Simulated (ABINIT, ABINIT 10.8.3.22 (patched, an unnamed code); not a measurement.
**Converging GW for BN (P6_3/mmc) in ABINIT**

Aim: raise bands and screening cutoff together for BN (P6_3/mmc) and follow gap and time.

Calculated with ABINIT 10.8.3.22 (patched build); PBE and many-body steps on it, plane waves.

The database entry behind the starting cell differs from later determinations by our own check (about 0.3 % short, minor phase), so it need not match the best structure at ambient conditions.

**1. Starting point**

It takes space group P6_3/mmc (No. 194, hexagonal). Conventional cell: a = 2.498 Å, b = 2.498 Å, c = 6.636 Å, α = 90.00°, β = 90.00°, γ = 120.00°. Nearest to B lie 3 N at 1.44 Å. Nearest to N lie 3 B at 1.44 Å. Farther neighbours and most contacts between anions are not listed.

The cell and positions come from the Crystallography Open Database and are kept as given unless a step says otherwise.

**2. Empty states on the mesh, 3×3×2 mesh, 72 bands**

This step: ABINIT 10.8.3.22 (patched build); DFT, PBE, plane waves, norm-conserving pseudopotentials.

The sums over transitions need many empty states on a uniform mesh; this step solves for them.

Contents of run.abi:

```
acell 3*1.0 Angstrom
rprim 
  2.498240000029 -0.000000000007 0.000000000000
  -1.249120000009 2.163539304779 0.000000000000
  0.000000000000 0.000000000000 6.635700000000
ntypat 2
znucl 5 7
natom 4
typat 1 1 2 2
xred 
  0.333333333333 0.666666666667 0.250000000000
  0.666666666667 0.333333333333 0.750000000000
  0.333333333333 0.666666666667 0.750000000000
  0.666666666667 0.333333333333 0.250000000000
pp_dirpath "pseudos"
pseudos "B.upf, N.upf"
ecut 36
ngkpt 3 3 2
nshiftk 1
shiftk 0 0 0
kptopt 1
chksymbreak 0
iscf -2
irdden 1
istwfk *1
nband 72
nbdbuf 6
tolwfr 1e-09
nstep 60
prtvol 0
indata_prefix "in"
outdata_prefix "out"
tmpdata_prefix "tmp"
```

Command:

```
> abinit run.abi > log
```

Numbers of over 12 decimals in the logs are rounded to 6 here.

The program printed:

```text
.Version 10.8.3.22 of ABINIT. v10.8.2 released Aug 2026.

 Symmetries : space group P6_3/m m c (#194); Bravais hP (primitive hexag.)
[... echo of the input left out ...]
== DATASET  1 ==================================================================
-   mpi_nproc: 1, omp_nthreads: -1 (-1 if OMP is not activated)

--- !DatasetInfo
iteration_state: {dtset: 1, }
dimensions: {natom: 4, nkpt: 6, mband: 72, nsppol: 1, nspinor: 1, nspden: 1, mpw: 2505, }
cutoff_energies: {ecut:  36.0, pawecutdg:  -1.0, }
[...]
2.62449    2.64555    2.66459    2.66459    2.77083    2.79963    2.79963    2.85458
   2.85857    2.85857    2.87594    2.87594    2.93560    2.93561    2.98495    2.98936
 prteigrs : prtvol=0 or 1, do not print more k-points.

== END DATASET(S) ==============================================================
================================================================================

 -outvars: echo values of variables after computation  --------
            nband          72
             nkpt           6
          spgroup         194
 [... the other variables as echoed above ...]

 Calculation completed.
```

The job ended after 18 s (1 MPI rank of Arm Neoverse V2, shared host; peak memory 0.07 GiB).

Numbers from this step:

| Property | Result |
| --- | --- |
| gap | 4.687 eV |
| k of the valence top | 0.3333, 0.3333, 0.5 |
| k of the conduction bottom | 0.3333, 0.3333, 0.5 |
| least direct gap | 4.687 eV |
| k points computed | 6 |
| lowest point of the top converged band, above the valence top | 70.0769 eV |

On this mesh the gap is 4.687 eV.

The density comes from a self-consistent run that is not shown.

**3. Screening, 3×3×2 mesh, 16 bands, screening to 62.6 eV**

The RPA dielectric matrix is built and inverted for each q.

This step: RPA screening on PBE, plane waves, norm-conserving pseudopotentials.

run.abi, as its differences from that of step 2:

```diff
@@ -22,10 +22,11 @@
 chksymbreak 0
-iscf -2
-irdden 1
 istwfk *1
-nband 72
-nbdbuf 6
-tolwfr 1e-09
-nstep 60
-prtvol 0
+occopt 1
+irdwfk 1
+optdriver 3
+nband 16
+ecuteps 2.3
+inclvkb 2
+awtr 1
+symchi 1
 indata_prefix "in"
```

Command:

```
> abinit run.abi > log
```

The program printed:

```text
.Version 10.8.3.22 of ABINIT. v10.8.2 released Aug 2026.

 Symmetries : space group P6_3/m m c (#194); Bravais hP (primitive hexag.)
[... echo of the input left out ...]
== DATASET  1 ==================================================================
-   mpi_nproc: 1, omp_nthreads: -1 (-1 if OMP is not activated)

--- !DatasetInfo
iteration_state: {dtset: 1, }
dimensions: {natom: 4, nkpt: 6, mband: 16, nsppol: 1, nspinor: 1, nspden: 1, mpw: 2505, }
cutoff_energies: {ecut:  36.0, pawecutdg:  -1.0, }
electrons: {nelect:   1.60000000E+01, charge:   0.00000000E+00, occopt:   1.00000000E+00, tsmear:   1.00000000E-02, }

 SCREENING: Calculation of the susceptibility and dielectric matrices

 Based on a program developped by R.W. Godby, V. Olevano, G. Onida, and L. Reining.
 Incorporated in ABINIT by V. Olevano, G.-M. Rignanese, and M. Torrent.
.Using double precision arithmetic ; gwpc =  8

[... cell and pseudopotentials left out ...]
--------------------------------------------------------------------------------

 ==== K-mesh for the wavefunctions ====
 Number of points in the irreducible wedge :     6
[... list of points left out ...]
 Together with 24 symmetry operations and time-reversal symmetry
 yields    18 points in the full Brillouin Zone.

 ==== Q-mesh for the screening function ====
 Number of points in the irreducible wedge :     6
[... list of points left out ...]
 Together with 24 symmetry operations and time-reversal symmetry
 yields    18 points in the full Brillouin Zone.

 setmesh: FFT mesh size selected  =    20x   20x   48
          total number of points  =        19200

 vcoul_init : cutoff-mode = AUXILIARY_FUNCTION
 q-points for optical limit:   1
     1)      0.000010    0.000020    0.000030

- screening: taking advantage of time-reversal symmetry
- Maximum band index for partially occupied states nbvw = 8
- Remaining bands to be divided among processors   nbcw = 8
- Number of bands treated by each node ~8

 Number of electrons calculated from density =   16.0000; Expected =   16.0000
 average of density, n =  0.066106
 r_s =    1.5342
 omega_plasma =   24.8013 [eV]

 calculating chi0 at frequencies [eV] :
  1    0.000000E+00    0.000000E+00
  2    0.000000E+00    2.480130E+01

--------------------------------------------------------------------------------
  q-point number  1        q = ( 0.000000, 0.000000, 0.000000) [r.l.u.]
--------------------------------------------------------------------------------
[... chi0 elements left out ...]
 For q-point:  0.000010 0.000020 0.000030
  dielectric constant =   4.6644
  dielectric constant without local fields =   4.8825

  Average fulfillment of the sum rule on Im[epsilon] for q-point    1 :     23.89  [%]
[... wings left out ...]
  q-point number  2        q = ( 0.333333, 0.000000, 0.000000) [r.l.u.]
--------------------------------------------------------------------------------
[... chi0 elements left out ...]
  Average fulfillment of the sum rule on Im[epsilon] for q-point    2 :     31.10  [%]

 [... 4 further q-points ...]
```

Wall time 2.4 s (1 MPI rank); peak memory 0.1 GiB.

This step gave:

```yaml
eps_infinity_with_local_fields_on_this_mesh_along_the_program_s_q_direction: 4.664
the_same_without_local_fields: 4.883
plasma_frequency: 24.80 eV
plane_waves_in_the_screening_matrix: 39
```

Local fields lower ε∞ by 4 %. On a Γ-centred mesh this coarse the value itself is usually too large, while a short band sum pulls it down.

**4. 16 bands, 62.6 eV**

The self-energy is evaluated for the states that the input lists, and the levels follow from it, in one-shot runs by the linearised quasiparticle equation.

This step: G0W0 on PBE, plane waves, norm-conserving pseudopotentials.

run.abi, as its differences from that of step 3:

```diff
@@ -25,8 +25,17 @@
 irdwfk 1
-optdriver 3
+optdriver 4
 nband 16
+gwcalctyp 0
+ecutsigx 36
+symsigma 1
+nkptgw 2
+kptgw 
+  0.3333333333 0.3333333333 0.5000000000
+  0.0000000000 0.0000000000 0.0000000000
+bdgw 
+  7 10
+  7 10
 ecuteps 2.3
-inclvkb 2
-awtr 1
-symchi 1
+irdscr 1
+ppmodel 1
 indata_prefix "in"
```

Command:

```
> abinit run.abi > log
```

The program printed:

```text
.Version 10.8.3.22 of ABINIT. v10.8.2 released Aug 2026.

 Symmetries : space group P6_3/m m c (#194); Bravais hP (primitive hexag.)
[... echo of the input left out ...]
== DATASET  1 ==================================================================
-   mpi_nproc: 1, omp_nthreads: -1 (-1 if OMP is not activated)

--- !DatasetInfo
iteration_state: {dtset: 1, }
dimensions: {natom: 4, nkpt: 6, mband: 16, nsppol: 1, nspinor: 1, nspden: 1, mpw: 2505, }
cutoff_energies: {ecut:  36.0, pawecutdg:  -1.0, }
electrons: {nelect:   1.60000000E+01, charge:   0.00000000E+00, occopt:   1.00000000E+00, tsmear:   1.00000000E-02, }

 SIGMA: Calculation of the GW corrections

 Based on a program developped by R.W. Godby, V. Olevano, G. Onida, and L. Reining.
 Incorporated in ABINIT by V. Olevano, G.-M. Rignanese, and M. Torrent.
.Using double precision arithmetic ; gwpc =  8

[... cell and pseudopotentials left out ...]
--------------------------------------------------------------------------------

 ==== K-mesh for the wavefunctions ====
 Number of points in the irreducible wedge :     6
[... list of points left out ...]
 Together with 24 symmetry operations and time-reversal symmetry
 yields    18 points in the full Brillouin Zone.

 ==== Q-mesh for screening function ====
 Number of points in the irreducible wedge :     6
[... list of points left out ...]
 Together with 24 symmetry operations and time-reversal symmetry
 yields    18 points in the full Brillouin Zone.

 vcoul_init : cutoff-mode = AUXILIARY_FUNCTION
 q-points for optical limit:   1
     1)      0.000010    0.000020    0.000030
 setmesh: FFT mesh size selected  =    24x   24x   72
          total number of points  =        41472

 Number of electrons calculated from density =   16.0000; Expected =   16.0000
 average of density, n =  0.066106
 r_s =    1.5342
 omega_plasma =   24.8013 [eV]

 === KS Band Gaps ===
  >>>> For spin  1
   Minimum direct gap =   4.6865 [eV], located at k-point      :   0.3333  0.3333  0.5000
   Fundamental gap    =   4.6865 [eV], Top of valence bands at :   0.3333  0.3333  0.5000
                                       Bottom of conduction at :   0.3333  0.3333  0.5000
 SIGMA fundamental parameters:
 PLASMON POLE MODEL  1
 number of plane-waves for SigmaX                 2481
 number of plane-waves for SigmaC and W             39
 number of plane-waves for wavefunctions          2481
 number of bands                                    16
 number of independent spin polarizations            1
 number of spinorial components                      1
 number of k-points in IBZ                           6
 number of q-points in IBZ                           6
 number of symmetry operations                      24
 number of k-points in BZ                           18
 number of q-points in BZ                           18
 number of frequencies for dSigma/dE                 9
 frequency step for dSigma/dE [eV]                0.25
 number of omega for Sigma on real axis              0
 max omega for Sigma on real axis  [eV]           0.00
 zcut for avoiding poles [eV]                     0.10

 EPSILON^-1 parameters (SCR file):
 dimension of the eps^-1 matrix on file             39
 dimension of the eps^-1 matrix used                39
 number of plane-waves for wavefunctions          2481
 number of bands                                    16
 number of q-points in IBZ                           6
 number of frequencies                               2
 number of real frequencies                          1
 number of imag frequencies                          1

 matrix elements of self-energy operator (all in [eV])

 Perturbative Calculation

--- !SelfEnergy_ee
iteration_state: {dtset: 1, }
kpoint     : [   0.333,    0.333,    0.500, ]
spin       : 1
KS_gap     :    4.686
QP_gap     :    6.678
Delta_QP_KS:    1.992
data: !SigmaeeData |
     Band     E0 <VxcDFT>   SigX SigC(E0)      Z dSigC/dE  Sig(E)    E-E0       E
        7   2.846 -16.653 -19.445   3.317   0.821  -0.218 -16.223   0.431   3.277
        8   2.846 -16.653 -19.445   3.317   0.821  -0.218 -16.223   0.431   3.277
        9   7.533 -10.898  -5.334  -2.706   0.848  -0.180  -8.475   2.423   9.955
       10   7.533 -10.898  -5.334  -2.706   0.848  -0.180  -8.475   2.423   9.955

--- !SelfEnergy_ee
iteration_state: {dtset: 1, }
kpoint     : [   0.000,    0.000,    0.000, ]
spin       : 1
KS_gap     :    6.597
QP_gap     :    7.752
Delta_QP_KS:    1.155
data: !SigmaeeData |
     Band     E0 <VxcDFT>   SigX SigC(E0)      Z dSigC/dE  Sig(E)    E-E0       E
        7   1.549 -18.475 -22.332   4.094   0.828  -0.208 -18.279   0.196   1.745
        8   1.549 -18.475 -22.332   4.094   0.828  -0.208 -18.279   0.196   1.745
        9   8.146  -8.633  -4.490  -2.592   0.871  -0.148  -7.281   1.352   9.497
       10  13.178 -13.714  -7.123  -3.061   0.817  -0.224 -10.829   2.885  16.063

== END DATASET(S) ==============================================================
================================================================================

 -outvars: echo values of variables after computation  --------
           etotal      0.0000000000E+00
            nband          16
             nkpt           6
          spgroup         194
 [... the other variables as echoed above ...]

 Calculation completed.
```

Run time: 2 s. Hardware: 1 MPI rank; peak memory 0.11 GiB.

This step gave:

* G0W0 gap on the points computed: 6.22 eV
* starting gap on the mesh: 4.687 eV
* k of the valence top: 0.3333, 0.3333, 0.5
* k of the conduction bottom: 0, 0, 0
* Z at the valence top: 0.821
* Z at the conduction bottom: 0.871
* least direct G0W0 gap on the computed points: 6.678 eV

The gap on the mesh goes from 4.69 eV to 6.22 eV, a correction of +1.53 eV.

**5. Screening, 3×3×2 mesh, 31 bands, screening to 114.3 eV**

This step: RPA screening on PBE, plane waves, norm-conserving pseudopotentials.

run.abi, as its differences from that of step 4:

```diff
@@ -25,17 +25,8 @@
 irdwfk 1
-optdriver 4
-nband 16
-gwcalctyp 0
-ecutsigx 36
-symsigma 1
-nkptgw 2
-kptgw 
-  0.3333333333 0.3333333333 0.5000000000
-  0.0000000000 0.0000000000 0.0000000000
-bdgw 
-  7 10
-  7 10
-ecuteps 2.3
-irdscr 1
-ppmodel 1
+optdriver 3
+nband 31
+ecuteps 4.2
+inclvkb 2
+awtr 1
+symchi 1
 indata_prefix "in"
```

Command:

```
> abinit run.abi > log
```

The program printed:

```text
.Version 10.8.3.22 of ABINIT. v10.8.2 released Aug 2026.

 Symmetries : space group P6_3/m m c (#194); Bravais hP (primitive hexag.)
[... echo of the input left out ...]
== DATASET  1 ==================================================================
-   mpi_nproc: 1, omp_nthreads: -1 (-1 if OMP is not activated)

--- !DatasetInfo
iteration_state: {dtset: 1, }
dimensions: {natom: 4, nkpt: 6, mband: 31, nsppol: 1, nspinor: 1, nspden: 1, mpw: 2505, }
cutoff_energies: {ecut:  36.0, pawecutdg:  -1.0, }
electrons: {nelect:   1.60000000E+01, charge:   0.00000000E+00, occopt:   1.00000000E+00, tsmear:   1.00000000E-02, }

 SCREENING: Calculation of the susceptibility and dielectric matrices

 Based on a program developped by R.W. Godby, V. Olevano, G. Onida, and L. Reining.
 Incorporated in ABINIT by V. Olevano, G.-M. Rignanese, and M. Torrent.
.Using double precision arithmetic ; gwpc =  8

[... cell and pseudopotentials left out ...]
--------------------------------------------------------------------------------

 ==== K-mesh for the wavefunctions ====
 Number of points in the irreducible wedge :     6
[... list of points left out ...]
 Together with 24 symmetry operations and time-reversal symmetry
 yields    18 points in the full Brillouin Zone.

 ==== Q-mesh for the screening function ====
 Number of points in the irreducible wedge :     6
[... list of points left out ...]
 Together with 24 symmetry operations and time-reversal symmetry
 yields    18 points in the full Brillouin Zone.

 setmesh: FFT mesh size selected  =    18x   18x   48
          total number of points  =        15552

 vcoul_init : cutoff-mode = AUXILIARY_FUNCTION
 q-points for optical limit:   1
     1)      0.000010    0.000020    0.000030

- screening: taking advantage of time-reversal symmetry
- Maximum band index for partially occupied states nbvw = 8
- Remaining bands to be divided among processors   nbcw = 23
- Number of bands treated by each node ~23

 Number of electrons calculated from density =   16.0000; Expected =   16.0000
 average of density, n =  0.066106
 r_s =    1.5342
 omega_plasma =   24.8013 [eV]

 calculating chi0 at frequencies [eV] :
  1    0.000000E+00    0.000000E+00
  2    0.000000E+00    2.480130E+01

--------------------------------------------------------------------------------
  q-point number  1        q = ( 0.000000, 0.000000, 0.000000) [r.l.u.]
--------------------------------------------------------------------------------
[... chi0 elements left out ...]
 For q-point:  0.000010 0.000020 0.000030
  dielectric constant =   4.7543
  dielectric constant without local fields =   5.0694

  Average fulfillment of the sum rule on Im[epsilon] for q-point    1 :     53.10  [%]
[... wings left out ...]
  q-point number  2        q = ( 0.333333, 0.000000, 0.000000) [r.l.u.]
--------------------------------------------------------------------------------
[... chi0 elements left out ...]
  Average fulfillment of the sum rule on Im[epsilon] for q-point    2 :     55.89  [%]

 [... 4 further q-points ...]
```

Wall time 3.7 s (1 MPI rank); peak memory 0.11 GiB.

Numbers from this step:

```yaml
eps_infinity_with_local_fields_on_this_mesh_along_the_program_s_q_direction: 4.754
the_same_without_local_fields: 5.069
plasma_frequency: 24.80 eV
plane_waves_in_the_screening_matrix: 95
```

(Part 1 of 2 ends here.)

[Paths, hosts, dates, memory and timing lines, banners, echoed tables and standing remarks are left out of the program output.]

[Logs are printed without paths, hosts, clocks, repeated set-up lines and the standing remarks that a program may print on its own settings, such as how far it seeks lower states.]

[Runs of the session that timed out or met a known fault of the program may be left out.]

[Hosts, paths, dates, database ids (printed as entryN), source tags and the programs' standing remarks are cut or masked in the printed files.]

[G0W0 gaps are taken among the corrected bands and points alone; a level outside them can change the order at an edge.]

[Where the unnamed code stands beside ABINIT at settings called matched, ABINIT's density can come from a denser mesh and the files from another edition; pairs whose starting gaps differed by over 0.03 eV were left out, so agreement reads better than it is.]
